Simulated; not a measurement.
# Bi2Pt: parallel and opposed starts, part 2 of 2

Aim: find out whether Bi2Pt carries moments, and which collinear order costs least.

Plane-wave spin-polarised DFT; first run at PBEsol; each input names its own settings.

So far. Step 2 (Order 1, typed as ferro +++): The run ends non-magnetic by the rule used here (no moment over 0.15 μB; the largest is 0.000). Step 3 (Order 2, typed as ferri ++−): The run ends non-magnetic by the rule used here (no moment over 0.15 μB; the largest is 0.000).

### Step 4. Order 3, typed as antiferro q=(0,0,1/2) +−+−−+

Level of this step: PBEsol; plane-wave spin-polarised DFT, collinear, default PAW files, self-consistent single point.

Wavevectors q are in fractions of the reciprocal vectors of the first cell as typed.

This order needs a doubled cell of 18 atoms.

The input, input.yaml:

```yaml
crystal:
  lattice:
    - [6.6199725988, 0.0, 0.0]
    - [-3.3099862994, 5.7330644429, 0.0]
    - [0.0, 0.0, 12.69447464]
  atoms:
    - { symbol: Bi, position: [0.0, 0.0, 0.16559767] }
    - { symbol: Bi, position: [0.0, 0.0, 0.66559767] }
    - { symbol: Bi, position: [0.66666667, 0.33333333, 0.106401855] }
    - { symbol: Bi, position: [0.66666667, 0.33333333, 0.606401855] }
    - { symbol: Bi, position: [0.33333333, 0.66666667, 0.106401855] }
    - { symbol: Bi, position: [0.33333333, 0.66666667, 0.606401855] }
    - { symbol: Bi, position: [0.61254754, 0.0, 0.36696402] }
    - { symbol: Bi, position: [0.61254754, 0.0, 0.86696402] }
    - { symbol: Bi, position: [0.0, 0.61254754, 0.36696402] }
    - { symbol: Bi, position: [0.0, 0.61254754, 0.86696402] }
    - { symbol: Bi, position: [0.38745246, 0.38745246, 0.36696402] }
    - { symbol: Bi, position: [0.38745246, 0.38745246, 0.86696402] }
    - { symbol: Pt, position: [0.26570798, 0.0, 0.49995202], spin: 0.6 }
    - { symbol: Pt, position: [0.26570798, 0.0, 0.99995202], spin: -0.6 }
    - { symbol: Pt, position: [0.0, 0.26570798, 0.49995202], spin: 0.6 }
    - { symbol: Pt, position: [0.0, 0.26570798, 0.99995202], spin: -0.6 }
    - { symbol: Pt, position: [0.73429202, 0.73429202, 0.49995202], spin: -0.6 }
    - { symbol: Pt, position: [0.73429202, 0.73429202, 0.99995202], spin: 0.6 }
magnetization:
  spin_polarized: true
kpoints:
  mp_grid: { grid: [8, 8, 4] }
hamiltonian:
  xc: pbesol
scf:
  occupations: { method: fermi_dirac, width: 0.15 }
  lower_state_search: "off"
checkpoint:
  write: ground.run
  compress: false
  write_wavefunctions: false
  write_every: 100000
```

Command:

```console
$ dft run input.yaml --threads 8 --pin off --max-ram 16384MiB --backend cpu --events-out ev --progress --plain --runs-dir out
```

Numbers of over 12 decimals in the logs are rounded to 6 here.

The program printed:

```text
[...]
Crystal: 18 atoms, lattice volume = 481.790 Å³
Basis set: ecut = 420 eV, 9367 PW (Γ)
Bands: 179, of which v1, the nominal top of the filled ones, is band 144 counted from 1 (143 counted from 0)
Symmetry: 2 space group operations
[...]
k-points: 78 of 256 (time reversal used)
[...]
Starting moments: Σ|m| = 3.6 μB on 6 of 18 sites
[...]
Free energy (F): -221211.223113 eV
[...]
Internal energy: -221210.666339 eV  (E = F + TS)
E sigma→0 (E₀):  -221210.944726 eV
Entropy (-TS):   -0.556774 eV (-30.932 meV/atom)
Fermi energy:    13.090737 eV
[...]
[key lines of the parts left out:]
SCF converged after 15 iterations
Magnetization: 0.0000 μB (144.0000 up, 144.0000 down)
```

The job ended after 4.5 min (8 threads of Arm Neoverse N1, shared host; peak memory 8.3 GiB; 36 min of CPU time).

The site moment vanishes on all atoms.

The run ends non-magnetic by the rule used here (no moment over 0.15 μB; the largest is 0.000).

### Step 5. Order 4, typed as antiferro q=(0,1/2,1/2) +−+−−+

A self-consistent run from these starting moments shows which magnetic state they lead to.

This order needs a doubled cell of 18 atoms.

This run holds the same structure in another cell (b 6.620 → 13.240 Å, c 12.694 → 9.171 Å, α 90.0 → 43.8°, β 90.0 → 111.2°).

The input, input.yaml:

```yaml
crystal:
  lattice:
    - [6.6199725988, 0.0, 0.0]
    - [-6.6199725988, 11.4661288858, 0.0]
    - [-3.3099862994, 5.7330644429, 6.34723732]
  atoms:
    - { symbol: Bi, position: [0.0, 0.83440233, 0.33119534] }
    - { symbol: Bi, position: [0.0, 0.33440233, 0.33119534] }
    - { symbol: Bi, position: [0.66666667, 0.06026481, 0.21280371] }
    - { symbol: Bi, position: [0.66666667, 0.56026481, 0.21280371] }
    - { symbol: Bi, position: [0.33333333, 0.22693148, 0.21280371] }
    - { symbol: Bi, position: [0.33333333, 0.72693148, 0.21280371] }
    - { symbol: Bi, position: [0.61254754, 0.63303598, 0.73392804] }
    - { symbol: Bi, position: [0.61254754, 0.13303598, 0.73392804] }
    - { symbol: Bi, position: [0.0, 0.93930975, 0.73392804] }
    - { symbol: Bi, position: [0.0, 0.43930975, 0.73392804] }
    - { symbol: Bi, position: [0.38745246, 0.82676221, 0.73392804] }
    - { symbol: Bi, position: [0.38745246, 0.32676221, 0.73392804] }
    - { symbol: Pt, position: [0.26570798, 0.50004798, 0.99990404], spin: 0.6 }
    - { symbol: Pt, position: [0.26570798, 4.798e-05, 0.99990404], spin: -0.6 }
    - { symbol: Pt, position: [0.0, 0.63290197, 0.99990404], spin: 0.6 }
    - { symbol: Pt, position: [0.0, 0.13290197, 0.99990404], spin: -0.6 }
    - { symbol: Pt, position: [0.73429202, 0.86719399, 0.99990404], spin: -0.6 }
    - { symbol: Pt, position: [0.73429202, 0.36719399, 0.99990404], spin: 0.6 }
magnetization:
  spin_polarized: true
kpoints:
  mp_grid: { grid: [8, 4, 8] }
hamiltonian:
  xc: pbesol
scf:
  occupations: { method: fermi_dirac, width: 0.15 }
  lower_state_search: "off"
checkpoint:
  write: ground.run
  compress: false
  write_wavefunctions: false
  write_every: 100000
```

The program printed:

```text
[...]
Crystal: 18 atoms, lattice volume = 481.790 Å³
Basis set: ecut = 420 eV, 9373 PW (Γ)
Bands: 179, of which v1, the nominal top of the filled ones, is band 144 counted from 1 (143 counted from 0)
Symmetry: 2 space group operations
[...]
k-points: 78 of 256 (time reversal used)
[...]
Starting moments: Σ|m| = 3.6 μB on 6 of 18 sites
[...]
Free energy (F): -221211.223109 eV
[...]
Internal energy: -221210.666336 eV  (E = F + TS)
E sigma→0 (E₀):  -221210.944722 eV
Entropy (-TS):   -0.556774 eV (-30.932 meV/atom)
Fermi energy:    13.090737 eV
[...]
[key lines of the parts left out:]
SCF converged after 15 iterations
Magnetization: 0.0000 μB (144.0000 up, 144.0000 down)
```

Run time: 4.3 min. Hardware: 8 threads; peak memory 8.3 GiB; 34 min of CPU time.

The run ends non-magnetic by the rule used here (no moment over 0.15 μB; the largest is 0.000).

### Step 6. Summary of results

```
lowest state found        : non-magnetic
starts that kept a moment : 0 of 4
```

What this shows: None of the 4 starts keeps a moment, so these runs find no magnetism at this level; orders in larger cells may still exist. The runs' energies spread over under 0.001 meV an atom.

What this leaves open: Only free energies at a smearing of 0.15 eV are compared; with states at the Fermi level the differences shift at zero width. Only the starts of this study were tried, which is no proof of the ground state: further patterns and wavevectors are not in the ranking. The cell is a computed entry of a database, at its computed volume; whether it is the phase that this substance takes at low temperature was not checked, so the results belong to this structure alone. The program's own search for lower states was off in the run that this rests on.

[Logs and program files are shortened in this print: banners, set-up blocks, solver, clock and traceback lines can be left out without a mark of their own.]

[Logs are printed without paths, hosts, clocks, repeated set-up lines and the standing remarks that a program may print on its own settings, such as how far it seeks lower states.]

[Hosts, paths, dates, database ids (printed as entryN), source tags and the programs' standing remarks are cut or masked in the printed files.]

[Where a cell is said to come from a database of computed structures, the database is the Materials Project.]
